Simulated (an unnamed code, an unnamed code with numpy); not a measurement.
## ScF3: gap against V/V0, fitted and tested on a withheld row

System: ScF3, 1 Sc and 3 F in the cell, space group Pm-3m. Cell as run: a = 3.973, b = 3.973, c = 3.973 Å, angles 90.0, 90.0, 90.0°, 4 atoms. From the study “ScF3: band edges against volume”.

Method: DFT LDA, scalar-relativistic, plane waves, PAW (unnamed code). Settings shared by all rows: cutoff 420 eV, 6×6×6 k-mesh. Semilocal functionals usually give gaps that are too small, and light masses that are too light along with them. Without spin–orbit coupling the valence top is threefold; the coupling would split off one band and change the heavy-hole masses.

Results; the value marked ? is withheld:

| V/V0 | gap (eV) |
| --- | --- |
| 0.85 | 7.144 |
| 0.9 | ? |
| 0.94 | 6.668 |
| 0.97 | 6.515 |
| 1.03 | 6.215 |
| 1.06 | 6.068 |

What gap should the row at V/V0 = 0.9 hold? Fit a suitable law to the other rows.

**Law.** While the same band edges bound the gap, it moves smoothly with the deformation; a parabola in u = ln(V/0.97) holds the slope and its change. In symbols, E_g = c0 + c1 u + c2 u², with gap in eV.

**Fit.** Least squares on 5 rows gives c0 = 6.51478, c1 = -4.92524 and c2 = -1.21905.

| V/V0 | u | computed | fit | computed − fit |
| --- | --- | --- | --- | --- |
| 0.85 | -0.13206 | 7.144 | 7.1439 | 0.0001 |
| 0.94 | -0.031416 | 6.668 | 6.6683 | -0.0003 |
| 0.97 | 0 | 6.515 | 6.5148 | 0.0002 |
| 1.03 | 0.060018 | 6.215 | 6.2148 | 0.0002 |
| 1.06 | 0.088728 | 6.068 | 6.0682 | -0.0002 |

The slope at u = 0 is -4.93 eV per unit of ln V, the volume deformation potential of the gap.

**Prediction.** At V/V0 = 0.9, u = -0.074901, so the law predicts 6.8768 eV. The computed value is 6.878 eV, 0.0012 above the prediction (under 0.1 % of it). The row lies between fitted rows, so this is an interpolation. The miss is 5.4 times the rms residual of the fit, 0.0002.

Wall times in the study that this comes from, which may hold more runs than are used here (unnamed code, LDA, ScF3, 4 atoms, cutoff 420 eV), all on 4 threads of Arm Neoverse V2, shared host:

| run | k-mesh | dense mesh | runs | wall time |
| --- | --- | --- | --- | --- |
| SCF | 4×4×4 | – | 1 | 0.36 s |
| cell relaxation | 6×6×6 | – | 2 | 1.2 to 2.6 s each |
| SCF | 6×6×6 | – | 6 | 0.41 to 0.52 s each |
| SCF, dense-mesh levels and bands, from a saved state | 6×6×6 | 10×10×10 | 3 | 1.3 to 1.4 s each |
| SCF and states at listed k-points, from a saved state | 6×6×6 | – | 10 | 0.63 to 1.9 s each |
| SCF, dense-mesh levels and bands, from a saved state | 6×6×6 | 12×12×12 | 3 | 1.4 to 1.5 s each |

[Hosts, paths, dates, database ids (printed as entryN), source tags and the programs' standing remarks are cut or masked in the printed files.]
